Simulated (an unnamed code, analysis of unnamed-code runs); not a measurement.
## SiO2 (P3_121):Ga_Si, thermodynamic levels from a 72-atom cell

Charge states of Ga_Si in SiO2 (P3_121), set against the band edges. Model: a cell of 72 host atoms with 1 Si taken out and 1 Ga put in.

Method: place-levels on PBE runs: charge-transition levels and formation energies with image-charge correction and potential alignment at the atomic sites; PAW set soft_1, in the unnamed code.

## Step 1: The starting structure

The cell holds 72 atoms: 23 Si, 48 O and 1 Ga. Cell: a = 10.042 Å, b = 10.042 Å, c = 11.019 Å, α = 90.0°, β = 90.0°, γ = 120.0°. It derives from SiO2 (space group P3_121). Nearest the centre at fractional (0.262, 0.262, 0.500): Ga10 at 0.00 Å, O14 at 1.63 Å, O9 at 1.63 Å, O4 at 1.63 Å, O16 at 1.63 Å, Si12 at 3.12 Å, Si30 at 3.12 Å, Si2 at 3.12 Å.

As a file:

```xyz
72
Lattice="10.0416 0.0000 0.0000 -5.0208 8.6963 0.0000 0.0000 0.0000 11.0185" Properties=species:S:1:pos:R:3 pbc="T T T"
Si    1.3143    2.2764    0.0000
Si   -1.1961    2.0718    3.6728
Si    2.3923    0.0000    1.8364
O     0.2443    1.8021    4.3769
O     0.8276    3.6586    0.7041
O    -1.0719    3.2356    2.5405
O     1.4385    1.1126    1.1323
O     3.3380    0.6895    2.9687
O     2.7547    2.5461    4.8051
Ga    1.3143    2.2764    5.5093
Si   -1.1961    2.0718    9.1821
Si    2.3923    0.0000    7.3457
O     0.2443    1.8021    9.8862
O     0.8276    3.6586    6.2134
O    -1.0719    3.2356    8.0498
O     1.4385    1.1126    6.6416
O     3.3380    0.6895    8.4780
O     2.7547    2.5461   10.3144
Si   -1.1961    6.6245    0.0000
Si   -3.7065    6.4199    3.6728
Si   -0.1181    4.3481    1.8364
O    -2.2661    6.1502    4.3769
O    -1.6828    8.0068    0.7041
O    -3.5823    7.5837    2.5405
O    -1.0719    5.4607    1.1323
O     0.8276    5.0376    2.9687
O     0.2443    6.8942    4.8051
Si   -1.1961    6.6245    5.5093
Si   -3.7065    6.4199    9.1821
Si   -0.1181    4.3481    7.3457
O    -2.2661    6.1502    9.8862
O    -1.6828    8.0068    6.2134
O    -3.5823    7.5837    8.0498
O    -1.0719    5.4607    6.6416
O     0.8276    5.0376    8.4780
O     0.2443    6.8942   10.3144
Si    6.3351    2.2764    0.0000
Si    3.8247    2.0718    3.6728
Si    7.4131    0.0000    1.8364
O     5.2651    1.8021    4.3769
O     5.8484    3.6586    0.7041
O     3.9489    3.2356    2.5405
O     6.4593    1.1126    1.1323
O     8.3588    0.6895    2.9687
O     7.7755    2.5461    4.8051
Si    6.3351    2.2764    5.5093
Si    3.8247    2.0718    9.1821
Si    7.4131    0.0000    7.3457
O     5.2651    1.8021    9.8862
O     5.8484    3.6586    6.2134
O     3.9489    3.2356    8.0498
O     6.4593    1.1126    6.6416
O     8.3588    0.6895    8.4780
O     7.7755    2.5461   10.3144
Si    3.8247    6.6245    0.0000
Si    1.3143    6.4199    3.6728
Si    4.9027    4.3481    1.8364
O     2.7547    6.1502    4.3769
O     3.3380    8.0068    0.7041
O     1.4385    7.5837    2.5405
O     3.9489    5.4607    1.1323
O     5.8484    5.0376    2.9687
O     5.2651    6.8942    4.8051
Si    3.8247    6.6245    5.5093
Si    1.3143    6.4199    9.1821
Si    4.9027    4.3481    7.3457
O     2.7547    6.1502    9.8862
O     3.3380    8.0068    6.2134
O     1.4385    7.5837    8.0498
O     3.9489    5.4607    6.6416
O     5.8484    5.0376    8.4780
O     5.2651    6.8942   10.3144
```

Known beforehand: the electronic dielectric constant, (2.49, 2.49, 2.52), and the static one, (4.64, 4.64, 4.86), computed on the host (DFPT, PBEsol, on the r2SCAN cell), and a cell off the functional's own equilibrium shifts the ionic part.

The cell's shortest repeat is 10.0 Å.

## Step 2: Charge states

A transition level is the Fermi level at which two charge states cost the same, so each charge needs its own total energy, at its own relaxed structure.

Random displacements of about 0.05 Å break the site symmetry at the start, so that the relaxation can reach a distorted minimum if there is one. Forces are taken at the zone centre alone. The cell holds 1 electron more than the neutral one, with a uniform background that keeps it neutral on the whole.

The sampling was tested on the host first: at the k-points planned (1x1x1 Gamma-centred) its energy lies 0.001 eV an atom from the dense-mesh value, under the bound of 0.02 eV set for this test; that bounds the host's error, not the defect's.

One state's input; the others differ in charge, spin, start and seed, and in occupations where the table says so.

Input file qm1.relax_smeared/input.yaml:

```yaml
crystal:
  lattice:
    - [5.02080606, 0.0, 0.0]
    - [-2.51040303, 4.34814559, 0.0]
    - [0.0, 0.0, 5.50925012]
  atoms:
    - { symbol: Si, position: [0.52352922, 0.52352922, 0.0] }
    - { symbol: Si, position: [0.0, 0.47647078, 0.66666667] }
    - { symbol: Si, position: [0.47647078, 0.0, 0.33333333] }
    - { symbol: O, position: [0.2558748, 0.41444797, 0.79447018] }
    - { symbol: O, position: [0.58555203, 0.84142683, 0.12780351] }
    - { symbol: O, position: [0.15857317, 0.7441252, 0.46113685] }
    - { symbol: O, position: [0.41444797, 0.2558748, 0.20552982] }
    - { symbol: O, position: [0.7441252, 0.15857317, 0.53886315] }
    - { symbol: O, position: [0.84142683, 0.58555203, 0.87219649] }
  supercell: [2, 2, 2]
  defects: [{ substitution: { at: 9, symbol: Ga } }]
total_charge: -1
basis:
  ecutwfc: 420
  xc_grid: 2
hamiltonian:
  xc: pbe
  pseudopotentials: { kind: paw, paw: { folder: soft_1 } }
kpoints:
  mp_grid: { grid: [1, 1, 1] }
scf:
  occupations: { method: fermi_dirac, width: 0.01 }
  max_iter: 100
output:
  forces: true
  charged_corrections: { epsilon: [2.49, 2.49, 2.52], static_epsilon: [4.64, 4.64, 4.86] }
relax:
  f_tol: 0.01
  max_steps: 80
  random_displacement: { amplitude: 0.05, seed: 5024 }
checkpoint:
  write: "../qm1.relax_smeared.run"
  compress: false
  write_wavefunctions: true
  write_every: 100000
```

Run with:

```bash
$ dft run input.yaml --threads 4 --pin off --max-ram 11304MiB --backend cpu --events-out ev --progress --plain --runs-dir out
```

The run of this state that the levels use, under PBE:

Input file qm1.point/input.yaml:

```yaml
crystal:
  checkpoint: "../qm1.relax_smeared.run"
  host: checkpoint
total_charge: -1
basis:
  ecutwfc: 420
  xc_grid: 2
hamiltonian:
  xc: pbe
  pseudopotentials: { kind: paw, paw: { folder: soft_1 } }
kpoints:
  mp_grid: { grid: [1, 1, 1] }
scf:
  occupations: { method: fermi_dirac, width: 0.01 }
  max_iter: 100
output:
  forces: true
  eigenvalues: true
  charged_corrections:
    epsilon: [2.49, 2.49, 2.52]
    static_epsilon: [4.64, 4.64, 4.86]
    defect_position: [0.261765, 0.261765, 0.5]
  eigenstates: { localisation: true }
  populations: true
  band_densities: [{ bands: [v1, v1] }, { bands: [c1, c1] }]
  write_density: true
  write_potential: true
  volumetric_format: npy
  elf: true
checkpoint:
  read: "../qm1.relax_smeared.run"
  write: "../qm1.point.run"
  compress: false
  write_wavefunctions: false
  write_every: 100000
```

Relaxations under PBE at the zone centre alone; times on 4 threads of Arm Neoverse V1, shared host:

```
charge  moment (μB)  occupations    outcome  steps  largest displacement against the far atoms (Å)   time
    −1            0  fermi-dirac  converged      7                                            0.34   44 s
     0            1  fermi-dirac  converged      8                                            0.32  3 min
```

Single points under PBE at the zone centre alone; times on 4 threads of Arm Neoverse V1, shared host:

| charge | moment (μB) | occupations | outcome | time |
| --- | --- | --- | --- | --- |
| −1 | 0 | fermi-dirac | converged | 7.8 s |
| 0 | 1 | fermi-dirac | converged | 21 s |

Distances (Å) from Ga10 to the nearest atoms after relaxation with PBE:

| charge | moment (μB) | 1. | 2. | 3. | 4. | 5. | 6. |
| --- | --- | --- | --- | --- | --- | --- | --- |
| −1 | 0 | O 1.82 | O 1.82 | O 1.83 | O 1.83 | Si 3.14 | Si 3.14 |
| 0 | 1 | O 1.82 | O 1.82 | O 1.83 | O 1.83 | Si 3.18 | Si 3.18 |

## Step 3: Levels against the band edges, PBE

A charged cell interacts with its images and the background, and its potential has another zero than the host's. place-levels removes the first by a point-charge model, screened by the static dielectric constant since the ions have relaxed around the charge, and the second by comparing potentials at atoms far from the defect.

The host is a run of the defect-free crystal in the same cutoffs, grids and k-points, so that basis and sampling errors cancel in part in the differences. Its band edges come from a run of the primitive cell that searches the zone for them. The host is run in a cell of 18 atoms on a matching mesh. Chemical potentials are energies per atom of Si (diamond) and Ga (alpha-Ga (Cmce)), run with the same functional and cutoff.

Input file levels.point.yaml:

```yaml
host:
  run: host.point.run
  levels_from: { run: edges.point.run }
states: [qm1.point.run, q0_M1.point.run]
geometry_from:
  qm1.point.run: qm1.relax_smeared.run
  q0_M1.point.run: q0_M1.relax_smeared.run
  host.point.run: host.relax.run
chemical_potentials:
  Si:
    energy: -635.811046
    dataset: <sha256 of the dataset>
  Ga:
    energy: -3783.024464
    dataset: <sha256 of the dataset>
epsilon: [2.49, 2.49, 2.52]
static_epsilon: [4.64, 4.64, 4.86]
vertical:
  - { from: qm1.point.run, to: qm1.point_neutral.run }
```

Run with:

```bash
$ dft place-levels levels.point.yaml -- --threads 4 --pin off --max-ram 11304MiB
```

Numbers of over 12 decimals in the logs are rounded to 6 here.

The program printed:

```text
[... repeated set-up lines and file paths are left out, and long positions are rounded to six places ...]
(0/-1) 0.718 eV above the valence edge, 4.966 eV under the conduction edge
formation energy of charge 0: +5.678 eV with the Fermi level at the valence edge
formation energy of charge -1: +6.396 eV with the Fermi level at the valence edge
vertical -1 to 0: no energy, since no alignment is typed
  the change from vertical[0].from (qm1.point.run) to vertical[0].to (qm1.point_neutral.run): by its potential at epsilon [2.49, 2.49, 2.52] it stands at 0.271 0.271 0.499, with an rms radius of about 3.7 Å (1.9 1.9 2.6 Å across the planes of the cell's [...]
  edges by pbe of host.levels_from (edges.point.run), its mesh sampled to repeats of 27.55 Å (the valence edge +0.013 eV and the conduction edge -0.000 eV from those of the host's own run), gap 5.684 eV; the host is sampled to repeats of 10.04 Å
  the defect's cells are sampled to repeats of 10.04 Å, like sampling
  charge 0: +0.000 eV for its dipole among its images, +0.000 omitted
  charge -1: -45716.9320 eV with its correction of +0.328 eV, at epsilon [4.64, 4.64, 4.86], aligned at sites: +0.1114 eV, mean over 31 atomic sites at or beyond 5.02 Å from the defect at [0.2618, 0.2618, 0.5000], with +0.005210 for the charge's moments and [...]
  of states[1] (q0_M1.point.run): its only k-point is the zone centre, where a defect's energies can be off by tenths of an eV or more: see "From the zone centre to a mesh" in the quickstart; [...]
  of states[0] (qm1.point.run): it parts from the run at its places by a charge that spreads by about 2.6 Å along one vector (1.9 Å or more is wide), by its potential at epsilon [2.49, 2.49, 2.52], taken for that of held ions (one typed too small widens it), [...]
  of vertical[0].from (qm1.point.run): its only k-point is the zone centre, where a defect's energies can be off by tenths of an eV or more: see "From the zone centre to a mesh" in the quickstart; [...]
  vertical[0].to (qm1.point_neutral.run): levels filled in part (TS 0.010 eV): its energy is of no whole electron's
  of vertical[0].to (qm1.point_neutral.run): its only k-point is the zone centre, where a defect's energies can be off by tenths of an eV or more: see "From the zone centre to a mesh" in the quickstart; [...]
```

Run time: 0.25 s. Hardware: 4 threads of Arm Neoverse V1, shared host.

Levels between the charges placed, in eV above the valence top:

```
     gap (eV)  (0/−1)
PBE      5.68    0.72
```

Corrections by state:

```csv
charge,moment (μB),image terms and alignment (eV),band filling (eV),ε used,"over the lowest of its charge, as the program ranks them, band filling apart (eV)"
0,1.0,0.000,-,-,0.000
−1,0.0,0.328,-,"principal values (4.64, 4.64, 4.86)",0.000
```

The charged structures listed were also run neutral, and place-levels reads from each pair, by the potential or the spins, how wide the charge is by which they differ; that can be the carrier of either run.

| charge | rms radius (Å) | spread where it is widest against the cell (Å) | wide from (Å) | reading |
| --- | --- | --- | --- | --- |
| −1 | 3.7 | 2.56 | 1.91 | wide |

The neutral runs of these pairs need not share the spin of the lowest neutral state, and very wide values only mean spread over the cell.

From the program's caveats on the states, each cut to its opening words:

- charge 0 (1 μB), −1: its only k-point is the zone centre, where a defect's energies can be off by tenths of an eV or more
- charge 0 (1 μB): its displacements don't fall off away from the defect: farther atoms stand 0.06 Å off the host's places
- charge −1: it parts from the run at its places by a charge that spreads by about 2.6 Å along one vector (1.9 Å or more is wide), by its potential at epsilon [2.49, 2.49, [...]
- charge −1: its displacements don't fall off away from the defect: farther atoms stand 0.058 Å off the host's places

Chemical potentials of the elements' reference phases, run alike. Formation energies (elemental references), with the Fermi level at the valence top and at the conduction bottom (gap 5.68 eV):

```csv
charge,at valence top (eV),at conduction bottom (eV),correction included (eV)
0,5.68,5.68,0.00
−1,6.40,0.71,0.33
```

(Fermi level (eV), lowest formation energy (eV)): (0.00, 5.68), (0.52, 5.68), (1.03, 5.36), (1.55, 4.85), (2.07, 4.33), (2.58, 3.81), (3.10, 3.29), (3.62, 2.78), (4.14, 2.26), (4.65, 1.74), (5.17, 1.23), (5.68, 0.71)

## Step 4: Another choice

A choice is tested by changing it alone.

levels.try0.yaml is levels.point.yaml with these lines changed:

```diff
-epsilon: [2.49, 2.49, 2.52]
-static_epsilon: [4.64, 4.64, 4.86]
+epsilon: 3.32
+static_epsilon: 6.27
```

Run with:

```bash
$ dft place-levels levels.try0.yaml -- --threads 4 --pin off --max-ram 11304MiB
```

The program printed:

```text
(0/-1) 0.647 eV above the valence edge, 5.038 eV under the conduction edge
formation energy of charge 0: +5.678 eV with the Fermi level at the valence edge
formation energy of charge -1: +6.325 eV with the Fermi level at the valence edge
vertical -1 to 0: no energy, since no alignment is typed
[...]
[... the lines on each state left out ...]
```

Elapsed: 0.3 s, on 4 threads of Arm Neoverse V1, shared host.

The change: single dielectric constants in place of the tensors, a third over their means.

Levels in eV above the valence top; the changed ones are not the defect's:

|  | gap (eV) | (0/−1) |
| --- | --- | --- |
| changed | 5.68 | 0.65 |
| as set up | 5.68 | 0.72 |

The largest shift is 0.07 eV.

## Step 5: What came out

| Property | Result |
| --- | --- |
| gap of the host | 5.68 eV (PBE) |
| level (0/minus 1) | 0.72 eV above the valence top |
| lowest of the charges placed, just above the valence top (0.02 eV) | 0 |
| lowest of the charges placed, just below the conduction bottom (0.02 eV) | −1 |
| lowest formation energy at mid-gap of the charges run, elemental references | 3.55 eV |

**Reading.** Of the charges placed (−1 and 0), the lowest changes at 0.72 eV (0/−1) above the valence top, in a gap of 5.68 eV. Charges above 0 and below −1 were not placed, so these runs say nothing of levels that involve them. States placed: 0 at 1 μB; −1 at 0 μB. Other spin states or structures, where not listed, weren't placed. Ga is taken at its element; compounds, which aren't counted here, bound the chemical potentials and would shift these formation energies. Keep in mind: sampling at the zone centre alone can move energies of charged and open-shell states by tenths of an eV or more in cells of this size; PBE makes the gap too small and tends to spread out bound carriers; where a gas molecule sets a chemical potential or the host's formation energy, its binding is uncorrected.

[Logs are printed without paths, hosts, clocks, repeated set-up lines and the standing remarks that a program may print on its own settings, such as how far it seeks lower states.]

[Hosts, paths, dates, database ids (printed as entryN), source tags and the programs' standing remarks are cut or masked in the printed files.]

[Where a table of states has a column of steps, it counts the stored structures, which are thinned; the runs took as many ionic steps or more.]

[A defect's name tells the site on which it was built; relaxed atoms can leave that site.]

[For some hosts the program warned that the k-mesh of the response run may be too coarse for force constants and the static dielectric constant; such warnings are not shown here.]
